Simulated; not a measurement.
# G0W0 on several functionals: SnS2 (P-3m1)

Aim: G0W0 for SnS2 (P-3m1) on several starting functionals, at one mesh, band count and screening cutoff.

Main program and level: unnamed code; G0W0 on several functionals, plane waves, PAW.

In doubt: masses and optical values from hybrid runs of this build are listed as unsure (steps 3, 4), which bears on the screening that GW takes from such a start.

## (1) The starting structure

It takes space group P-3m1 (No. 164, trigonal). Conventional cell: a = 3.646 Å, b = 3.646 Å, c = 5.893 Å, α = 90.00°, β = 90.00°, γ = 120.00°. Sn has 6 S at 2.58 Å nearest. Nearest to S lie 3 Sn at 2.58 Å. Farther neighbours and most contacts between anions are not listed.

Structure file:

```cif
data_structure
_symmetry_space_group_name_H-M 'P 1'
_symmetry_Int_Tables_number 1
_cell_length_a 3.6456
_cell_length_b 3.6456
_cell_length_c 5.8934
_cell_angle_alpha 90.000
_cell_angle_beta 90.000
_cell_angle_gamma 120.000
_cell_volume 67.83
loop_
_atom_site_label
_atom_site_type_symbol
_atom_site_fract_x
_atom_site_fract_y
_atom_site_fract_z
_atom_site_occupancy
Sn1 Sn 0.00000 0.00000 0.00000 1
S2 S 0.33333 0.66667 0.25224 1
S3 S 0.66667 0.33333 0.74776 1
```

Geometry: measured lattice cell, ions relaxed with PBE; the structure entry is the Materials Project's. The runs that relaxed it are not among those shown. The default PAW set here is soft_2. Its files were made with PBE.

## (2) G0W0 on PBE

Now the one-shot GW correction: screening in the RPA, then the self-energy of the levels asked for.

This step: G0W0 on PBE, plane waves, PAW.

File input.yaml:

```yaml
crystal:
  lattice:
    - [3.6456, 0.0, 0.0]
    - [-1.8228, 3.157182, 0.0]
    - [0.0, 0.0, 5.8934]
  atoms:
    - { symbol: Sn, position: [0.0, 0.0, 0.0] }
    - { symbol: S, position: [0.3333333333, 0.6666666667, 0.252241485] }
    - { symbol: S, position: [0.6666666667, 0.3333333333, 0.747758515] }
kpoints:
  mp_grid: { grid: [6, 6, 4] }
hamiltonian:
  xc: pbe
scf:
  occupations: { method: fixed }
gw:
  n_empty_bands: 202
  ecut_chi: 120
  qp_bands: [v2, c2]
  qp_kpoints: band_edges
  screening: { model: contour_deformation }
```

On the command line:

```console
> dft run input.yaml --threads 3 --pin off --max-ram 92160MiB --backend cuda --events-out ev --progress --plain --runs-dir out --devices 1 --max-vram 13GiB
```

Numbers of over 12 decimals in the logs are rounded to 6 here.

Log:

```text
GPUs: using 1 of 1 available (devices: 1).
Engine: dft, x86_64-unknown-linux-gnu
Pseudopotentials: kind: paw
Pseudopotential: Sn, paw, valence charge 14, recommended cutoff 420 eV (normal), Sn.paw
Pseudopotential: S, paw, valence charge 6, recommended cutoff 420 eV (normal), S.paw
Functional definition: PBE
  parameter kappa = 0.804
  parameter beta = 0.066725
  exchange = pbe_x(kappa = kappa, mu = beta*pi^2/3)
  correlation = pbe_c(beta = beta)
device memory: the entry about to start is reckoned to put 0.6 GiB on a device that reports 41.3 GiB free (of which the cap on the GPU budget leaves the run 13.0 GiB)
GPU FFT provider: cuFFT
GPU libraries: cuBLAS 13.8.2, cuFFT 12.4.0, cuSOLVER 12.3.4
Crystal: 3 atoms, lattice volume = 67.832 Å³
Basis set: ecut = 420 eV, 1315 PW (Γ)
Bands: 17, of which v1, the nominal top of the filled ones, is band 13 counted from 1 (12 counted from 0)
Symmetry: 12 space group operations
Space group: P-3m1 (ITA 164), of the structure as read, at distance tolerance 4.1e-5 Å
k-points: 24 of 144
Non-local potential: Sn, projectors of the file, l = 0: 2, l = 1: 2, l = 2: 2, l = 3: 2
Non-local potential: S, projectors of the file, l = 0: 2, l = 1: 2, l = 2: 2
PAW form: soft (Blöchl's): semilocal exchange-correlation on the pseudo side does not see the compensation charge
PAW one-centre angular grid: Sn, 590 points (default); XC on 64 Gauss nodes
PAW one-centre angular grid: S, 110 points (default); XC on 64 Gauss nodes
Initial density: superposition of atomic densities (neutral atoms: chi_scale 0, normalization atom), corrected by the library's trained network
Initial wavefunctions: pseudopotential atomic-orbital guess
GPU buffer pool allocated for 25000 grid points (all kernels)
GPU transforms: local potential and band sums: pruned to the plane-wave sphere, on 25×25×40
Functional: x = pbe(κ = 0.804, μ = 0.219515), c = pbe(β = 0.066725)
SCF iter   1: F=—  HF=-7829.408955 eV  |F-HF|=—  |Δ(HF+E_count)|=         —  Δρ=1.10e-3  dr2=6.12e-4  ethr=1.77e-3  ⟨swp⟩=5.0  Hψ=1925  notcnv=0  defer=43
preconditioner: auto → Resta (q_TF=auto, 2.325 Å⁻¹)  ε∞=3.0  [insulator: Δε(μ)=1.452 eV  Ē_g=16.057 eV  n_scr=22 (ndim 8)  ℏωp=23.0 eV  f_vac=0.022  ε∞_Penn≈3.0]
SCF iter   2: F=—  HF=-7829.408460 eV  |F-HF|=—  |Δ(HF+E_count)|=   4.95e-4  Δρ=5.92e-4  dr2=2.39e-4  ethr=2.35e-6  ⟨swp⟩=2.0  Hψ=963  notcnv=0  defer=45
SCF iter   3: F=—  HF=-7829.408638 eV  |F-HF|=—  |Δ(HF+E_count)|=   1.79e-4  Δρ=3.74e-4  dr2=6.76e-5  ethr=9.21e-7  ⟨swp⟩=2.0  Hψ=771  notcnv=0  defer=45
SCF iter   4: F=—  HF=-7829.408602 eV  |F-HF|=—  |Δ(HF+E_count)|=   3.63e-5  Δρ=1.52e-4  dr2=1.18e-5  ethr=2.60e-7  ⟨swp⟩=2.0  Hψ=537  notcnv=0  defer=43
SCF iter   5: F=—  HF=-7829.408599 eV  |F-HF|=—  |Δ(HF+E_count)|=   3.23e-6  Δρ=4.28e-5  dr2=2.23e-6  ethr=4.54e-8  ⟨swp⟩=2.0  Hψ=720  notcnv=0  defer=45
SCF iter   6: F=—  HF=-7829.408598 eV  |F-HF|=—  |Δ(HF+E_count)|=   5.46e-7  Δρ=2.13e-5  dr2=3.34e-7  ethr=8.59e-9  ⟨swp⟩=2.0  Hψ=500  notcnv=0  defer=45
SCF iter   7: F=-7829.408598 eV  HF=-7829.408598 eV  |F-HF|=1.43e-8  |Δ(HF+E_count)|=   9.89e-8  Δρ=5.03e-6  dr2=1.80e-8  ethr=3.85e-10  ⟨swp⟩=6.7  Hψ=1771  notcnv=0
SCF 1 converged in 7 iterations: F = -7829.408598 eV  dr2 = 1.80e-8
  greatest PAW one-centre occupation: 0.993 electrons in one spin orbital (limit 2), on the Sn atom at site 0 (counted from 0), in its partial waves of l = 2
device memory: the entry about to start is reckoned to put 0.7 GiB on a device that reports 41.3 GiB free (of which the cap on the GPU budget leaves the run 13.0 GiB)
NSCF: frozen V_eff on 24 k-points, pencils in batches of 32, up to order 68
the band table was solved once the SCF had ended and its energy, with any forces and stress, was formed, with the checks that follow a solve (2302 applications of the Hamiltonian). They found nothing against the state; the energy, forces and stress were not computed again (output.eigenvalues in the input reference)
device memory: the entry about to start is reckoned to put 3.9 GiB on a device that reports 45.6 GiB free (of which the cap on the GPU budget leaves the run 13.0 GiB)
NSCF: frozen V_eff on 24 k-points
G₀W₀ screening: q 1/24
[... further progress lines ...]
SCF converged after 7 iterations
Free energy (F): -7829.408598 eV
Harris-Foulkes:  -7829.408598 eV  (|F-HF|=1.43e-8)
Internal energy: -7829.408598 eV  (E = F + TS)
E sigma→0 (E₀):  -7829.408598 eV
Fermi energy:    6.525450 eV
--- Per-component energies (eV) ---
  E_band       = -118.124341
  E_kinetic    = 400.960484
  E_local      = -1575.140173  (includes V_loc(G=0)·N_el)
  E_nonlocal   = 27.063893
  E_hartree    = 836.497943
  E_xc         = -574.902240
  E_vxc        = -269.018246  (∫ρ·V_xc dr)
  E_paw        = -5343.277176  (= ΣΔE_a)
  E_vpaw       = -374.987348  (= ΣTr[D̂ρ^β])
  E_aug_tail   = 0.000003  (compensation charges beyond the density's cutoff)
  E_ewald      = -1600.611332
  E_smearing   = -0.000000  (= −TS)
  E_closure    = 0.000000  (closes the sum)
  Σ components = -7829.408598   (vs F -7829.408598, Δ=0.00e0)
--- Band table (eV; the first three rows and the last of 24) ---
  k-point 0: bands = [... 9 lower, 5.9462, 6.2068, 6.2068, 6.5255, 8.4561, 10.2356, 11.9968, 11.9968]
  k-point 1: bands = [... 9 lower, 5.8910, 5.8910, 6.2874, 6.2874, 9.1697, 10.2753, 11.8610, 11.8610]
  k-point 2: bands = [... 9 lower, 5.8525, 5.8525, 6.3517, 6.3517, 9.6553, 10.3035, 11.7337, 11.7337]
  k-point 23: bands = [... 9 lower, 2.4951, 2.9754, 6.1881, 6.1881, 9.5320, 11.8056, 11.8056, 13.5508]
--- G₀W₀: contour deformation, 7 samples at zero and on the imaginary axis and 2 off it, 144 q-points, 202 empty bands' worth ---
  eigenvalues of the whole cell's RPA ε∞ on this k-mesh (on a slab, of 1 + 4πα/V) = 6.0731, 8.5975, 8.5975; static W/v taken at q = 0 is 0.126787
  bands read: the sum over 215 bands ends inside a degenerate multiplet in 2 slots, whose members it reads at an even weight; the widest, k=21: bands 215 to 216 (counted from 1) at 1/2 each
  gw.qp_kpoints: band_edges: 21 of 24 stored k-points solved, in 1 pass; an edge of the gap read off the rows below is read off those points alone
    valence top: of the k-points left out ik 16 came nearest to being solved in a further pass, in band 13 (counted from 1, as in the quasiparticle table): it holds the edge there only if its correction is more favourable than any solved in that band by at least 0.662 eV; those differ by 0.096 eV
    conduction bottom: of the k-points left out ik 17 came nearest to being solved in a further pass, in band 14 (counted from 1, as in the quasiparticle table): it holds the edge there only if its correction is more favourable than any solved in that band by at least 0.716 eV; those differ by 0.170 eV
    ik  band        ε_KS         Σx   Σc(E_QP)       V_xc       Z   E_QP_lin       E_QP  E_QP is
     0    12      6.2068   -18.2906     1.9483   -15.8787  0.7332     5.7384     5.7432  root
     0    13      6.5255   -18.4368     2.1353   -15.7734  0.7348     5.9918     5.9973  root
     0    14      8.4561   -11.7453    -3.5156   -15.5567  0.7801     8.7527     8.7518  root
     0    15     10.2356    -7.8060    -4.1450   -12.1892  0.7899    10.4745    10.4737  root
     1    12      6.2874   -18.3270     1.9039   -15.9604  0.7352     5.8202     5.8247  root
     1    13      6.2874   -18.3270     1.9039   -15.9604  0.7352     5.8202     5.8247  root
     1    14      9.1697   -12.2239    -3.5948   -16.1490  0.7686     9.5015     9.5000  root
     1    15     10.2753    -7.9555    -4.1634   -12.3630  0.7889    10.5203    10.5194  root
     2    12      6.3517   -18.3712     1.8731   -16.0378  0.7363     5.8871     5.8914  root
     2    13      6.3517   -18.3712     1.8731   -16.0378  0.7363     5.8871     5.8914  root
     2    14      9.6553   -12.1583    -3.8787   -16.4259  0.7602    10.0471    10.0441  root
     2    15     10.3035    -8.1005    -4.1741   -12.5179  0.7888    10.5478    10.5469  root
     3    12      6.4371   -18.3437     1.8854   -15.9911  0.7369     5.9658     5.9700  root
     3    13      6.4931   -18.3631     2.1199   -15.7155  0.7346     5.9597     5.9654  root
     3    14      9.4019   -12.1168    -3.7625   -16.2681  0.7560     9.7937     9.7908  root
     3    15     11.0290    -8.1091    -4.3267   -12.7070  0.7813    11.3011    11.3002  root
     4    12      5.8477   -18.1107     2.3084   -15.2518  0.7273     5.2890     5.2973  root
     4    13      6.2800   -18.2368     1.9662   -15.7950  0.7342     5.7997     5.8044  root
     4    14      9.2099   -11.6121    -3.6934   -15.6763  0.7612     9.5829     9.5806  root
     4    15     11.3122    -8.3806    -4.4217   -13.1096  0.7733    11.6209    11.6194  root
     5    12      5.4450   -17.7753     2.2469   -15.0066  0.7232     4.9136     4.9232  root
     5    13      6.2777   -18.1892     1.9417   -15.7732  0.7343     5.7987     5.8034  root
     5    14      9.3551   -11.4485    -3.7890   -15.6186  0.7601     9.7388     9.7362  root
     5    15     11.3960    -8.7748    -4.4535   -13.5429  0.7705    11.7117    11.7105  root
[...]
21    12      5.1055   -17.3829     2.6281   -14.1983  0.7008     4.5373     4.5490  root
    21    13      5.1055   -17.3829     2.6281   -14.1983  0.7008     4.5373     4.5490  root
    21    14      8.4918   -10.5494    -3.4648   -14.3196  0.7661     8.7985     8.7973  root
    21    15     13.3945    -9.1697    -5.0814   -14.6995  0.7362    13.8516    13.8429  root
    23    12      6.1881   -18.2315     2.1369   -15.5682  0.7312     5.6555     5.6618  root
    23    13      6.1881   -18.2315     2.1369   -15.5682  0.7312     5.6555     5.6618  root
    23    14      9.5320   -11.8486    -4.0087   -16.2970  0.7406     9.9774     9.9717  root
    23    15     11.8056    -7.6780    -4.3996   -12.3767  0.7817    12.1064    12.1047  root
```

Run time: 32 s. Hardware: 1 × NVIDIA H100 80GB HBM3 (shared by 6 runs) with 3 threads of AMD EPYC 7R13 (Zen 3), shared host; peak memory 1.4 GiB.

The column dr2 measures how far the density is from self-consistency, as an energy; F and HF (Harris–Foulkes) agree once it is small.

Numbers from this step:

```yaml
bands_summed: 215
rpa_eps_infinity_on_this_mesh_eigenvalues: 6.073, 8.598, 8.598
plane_waves_in_the_screening_matrix: 197
q_points_in_the_mesh: 144
g0w0_gap_on_the_mesh: 2.252 eV
k_of_the_valence_top: 0, 0, 0
k_of_the_conduction_bottom: 0, -0.5, 0.25
starting_gap_on_the_mesh: 1.453 eV
z_at_the_valence_top: 0.7348
z_at_the_conduction_bottom: 0.7726
least_direct_g0w0_gap_on_the_computed_points: 2.663 eV
```

The gap on the mesh goes from 1.45 eV to 2.25 eV, a correction of +0.80 eV. Between the two edge states, bare exchange in place of the xc potential would open the gap by 6.28 eV, and correlation takes back 5.48 eV.

## (3) G0W0 on HSE06

The same correction from a different start measures what one shot leaves open.

This step: G0W0 on HSE06, plane waves, PAW.

Edit input.yaml of step 2 so:

```diff
@@ -12,3 +12,3 @@
 hamiltonian:
-  xc: pbe
+  xc: hse06
 scf:
```

Log:

```text
GPUs: using 1 of 1 available (devices: 1).
[...]
davidson cushion auto → on  (no smearing: the cushion is to keep the highest requested band from converging to the state above it; pin scf.eigensolver.cushion to override)
[...]
GPU FFT provider: cuFFT
GPU libraries: cuBLAS 13.8.2, cuFFT 12.4.0, cuSOLVER 12.3.4
Crystal: 3 atoms, lattice volume = 67.832 Å³
Basis set: ecut = 420 eV, 1315 PW (Γ)
Bands: 17, of which v1, the nominal top of the filled ones, is band 13 counted from 1 (12 counted from 0)
[... 1 set-up line as in the run before ...]
[...]
k-points: 24 of 144
[...]
GPU buffer pool allocated for 25000 grid points (all kernels)
[...]
SCF iter   1: F=—  HF=-7829.406241 eV  |F-HF|=—  |Δ(HF+E_count)|=         —  Δρ=1.34e-3  dr2=1.41e-3  ethr=1.77e-3  ⟨swp⟩=8.0  Hψ=1927  notcnv=0
[...]
SCF iter   3: F=-7829.406881 eV  HF=-7829.406811 eV  |F-HF|=6.94e-5  |Δ(HF+E_count)|=   7.21e-6  Δρ=4.25e-4  dr2=7.10e-5  ethr=1.88e-6  ⟨swp⟩=4.0  Hψ=1155  notcnv=0
SCF 1 stopped early in 3 iterations: F = -7829.406881 eV  dr2 = 7.10e-5
[...]
GPU FFT provider: cuFFT
GPU libraries: cuBLAS 13.8.2, cuFFT 12.4.0, cuSOLVER 12.3.4
[...]
GPU buffer pool allocated for 25000 grid points (all kernels)
[...]
Free energy (F): -7834.637971 eV
Frozen-core exchange: fock
[...]
Internal energy: -7834.637971 eV  (E = F + TS)
E sigma→0 (E₀):  -7834.637971 eV
Fermi energy:    5.883927 eV
[...]
--- Band table (eV; the first three rows and the last of 24) ---
  k-point 0: bands = [... 9 lower, 5.3015, 5.6092, 5.6092, 5.8839, 8.7837, 10.5701]
  k-point 1: bands = [... 9 lower, 5.2411, 5.2411, 5.6951, 5.6951, 9.5011, 10.6156]
  k-point 2: bands = [... 9 lower, 5.1980, 5.1980, 5.7641, 5.7641, 10.0375, 10.6461]
  k-point 23: bands = [... 9 lower, 1.5142, 2.0615, 5.5426, 5.5426, 9.9386, 12.2495]
  guard bands above this table: 2 of the run's 17 bands. The solve was not asked for them (output.publish_guard_bands: true or output.eigenvalues: true publishes all)
[...]
0    12      5.6092   -18.3116     1.7807   -16.3990  0.7696     5.4770     5.4773  root
     0    13      5.8839   -18.4797     1.9663   -16.3545  0.7689     5.7248     5.7251  root
     0    14      8.7837   -11.3769    -3.5459   -15.0755  0.8084     8.9365     8.9363  root
     0    15     10.5701    -7.5860    -3.9898   -11.6588  0.8159    10.6532    10.6531  root
     1    12      5.6951   -18.3482     1.7465   -16.4680  0.7710     5.5613     5.5615  root
     1    13      5.6951   -18.3482     1.7465   -16.4680  0.7710     5.5613     5.5615  root
     1    14      9.5011   -11.7930    -3.6238   -15.6055  0.8007     9.6902     9.6899  root
     1    15     10.6156    -7.7363    -4.0078   -11.8296  0.8152    10.7013    10.7012  root
[...]
23    12      5.5426   -18.2651     1.9526   -16.1512  0.7671     5.3810     5.3813  root
    23    13      5.5426   -18.2651     1.9526   -16.1512  0.7671     5.3810     5.3813  root
    23    14      9.9386   -11.5529    -3.8876   -15.7048  0.7789    10.2039    10.2029  root
    23    15     12.2495    -7.4250    -4.1920   -11.6911  0.7983    12.3235    12.3235  root
```

Elapsed: 56 s, on 1 × NVIDIA H100 80GB HBM3 (shared by 6 runs) with 3 threads; peak memory 1.6 GiB.

This step gave:

* bands summed: 215
* RPA ε∞ on this mesh (eigenvalues): 4.692, 6.546, 6.546
* plane waves in the screening matrix: 197
* q-points in the mesh: 144
* G0W0 gap on the mesh: 2.672 eV
* k of the valence top: 0, 0, 0
* k of the conduction bottom: 0, -0.5, 0.25
* starting gap on the mesh: 2.321 eV
* Z at the valence top: 0.7689
* Z at the conduction bottom: 0.8041
* least direct G0W0 gap on the computed points: 3.081 eV

Against the run with 6×6×4 mesh, 202 empty bands, screening to 120 eV on PBE, the gap moves by +0.42 eV, while the start moved by +0.87 eV.

## (4) G0W0 on PBE0

This step: G0W0 on PBE0, plane waves, PAW.

Edit input.yaml of step 3 so:

```diff
@@ -12,3 +12,3 @@
 hamiltonian:
-  xc: hse06
+  xc: pbe0
 scf:
```

Log:

```text
GPUs: using 1 of 1 available (devices: 1).
[...]
GPU FFT provider: cuFFT
GPU libraries: cuBLAS 13.8.2, cuFFT 12.4.0, cuSOLVER 12.3.4
Crystal: 3 atoms, lattice volume = 67.832 Å³
Basis set: ecut = 420 eV, 1315 PW (Γ)
Bands: 17, of which v1, the nominal top of the filled ones, is band 13 counted from 1 (12 counted from 0)
[... 1 set-up line as in the run before ...]
[...]
k-points: 24 of 144
[...]
1    14      9.8221   -11.7542    -3.5611   -15.2676  0.8145     9.7744     9.7743  root
     1    15     10.9495    -7.7286    -3.9142   -11.4926  0.8272    10.7996    10.7994  root
[...]
23    12      5.1714   -18.2769     1.8490   -16.5275  0.7837     5.2709     5.2710  root
    23    13      5.1714   -18.2769     1.8490   -16.5275  0.7837     5.2709     5.2710  root
    23    14     10.3149   -11.5401    -3.7854   -15.3210  0.7962    10.3104    10.3104  root
    23    15     12.6011    -7.4071    -4.0755   -11.3230  0.8112    12.4417    12.4415  root
[key lines of the parts left out:]
Free energy (F): -7834.275298 eV
Fermi energy:    5.514822 eV
```

Wall time 44 s (1 × NVIDIA H100 80GB HBM3 (shared by 6 runs) with 3 threads); peak memory 1.6 GiB; 49 s of CPU time.

This step gave:

```
bands summed                                 : 215
RPA ε∞ on this mesh (eigenvalues)            : 4.294, 5.883, 5.883
plane waves in the screening matrix          : 197
G0W0 gap on the mesh                         : 2.852 eV
k of the valence top                         : 0, 0.1667, -0.25
k of the conduction bottom                   : 0, -0.5, 0.25
starting gap on the mesh                     : 3.020 eV
least direct G0W0 gap on the computed points : 3.261 eV
```

Against the run with 6×6×4 mesh, 202 empty bands, screening to 120 eV on HSE06, the gap moves by +0.18 eV, while the start moved by +0.70 eV.

## (5) Side by side

All on the 6×6×4 mesh with 202 empty bands and screening to 120 eV. Times are wall times on 1 × NVIDIA H100 80GB HBM3 (shared by 6 runs) with 3 threads of AMD EPYC 7R13 (Zen 3), shared host, good to a factor of about two.

```
start  starting gap (eV)  shift (eV)  G0W0 gap (eV)  RPA ε∞ (harmonic mean)  Z (valence, conduction)  time
  PBE               1.45       +0.80           2.25                    7.55               0.73, 0.77  32 s
HSE06               2.32       +0.35           2.67                    5.78               0.77, 0.80  56 s
 PBE0               3.02       −0.17           2.85                    5.24               0.79, 0.82  44 s
```

How the two edges are built up, in eV (the quasiparticle level is the starting level plus Σx plus Σc less Vxc):

```
  run               edge  start      Σx     Σc     Vxc     Z    QP
  PBE        valence top   6.53  -18.44   2.14  -15.77  0.73  6.00
  PBE  conduction bottom   7.98  -10.78  -3.34  -14.39  0.77  8.25
HSE06        valence top   5.88  -18.48   1.97  -16.35  0.77  5.73
HSE06  conduction bottom   8.21  -10.36  -3.36  -13.91  0.80  8.40
 PBE0        valence top   5.50  -18.35   1.63  -16.84  0.79  5.62
 PBE0  conduction bottom   8.54  -10.32  -3.30  -13.56  0.82  8.47
```

For a hybrid start, Vxc holds its share of exact exchange.

## (6) What came out

```yaml
g0w0_pbe: 2.25 eV (start 1.45 eV)
g0w0_hse06: 2.67 eV (start 2.32 eV)
g0w0_pbe0: 2.85 eV (start 3.02 eV)
known_limits: not at the basis limit; no spin-orbit coupling
```

In words: The starting gaps span 1.57 eV and the G0W0 gaps 0.60 eV. Between PBE and PBE0, 0.60 eV of the 1.57 eV survives, 38 %. PBE0 screens less than PBE (ε∞ 5.24 against 7.55). Of the 0.60 eV by which its G0W0 gap is higher, the correlation part gives +0.56 eV, and exchange with the one-particle terms, which follow the orbitals, +0.04 eV. On PBE0 the correction is negative: that start lies above its own G0W0 value. The smallest correction, −0.17 eV, is on PBE0, the start nearest to reproducing itself. Bands and cutoff are finite, so the gap is not at the basis limit. The miss can reach some tenths of an eV and take either sign; the mesh is an error of its own. The program warns that the mesh is coarse for exact exchange, which bears on the hybrid start's gap. The many-body steps are scalar-relativistic: spin-orbit coupling is not in them.

[Paths, hosts, dates, memory and timing lines, banners, echoed tables and standing remarks are left out of the program output.]

[Logs are printed without paths, hosts, clocks, repeated set-up lines and the standing remarks that a program may print on its own settings, such as how far it seeks lower states.]

[Runs of the session that timed out or met a known fault of the program may be left out.]

[Cells called generated may have been cut or substituted from an entry of the Crystallography Open Database or the Materials Project.]

[Hosts, paths, dates, database ids (printed as entryN), source tags and the programs' standing remarks are cut or masked in the printed files.]
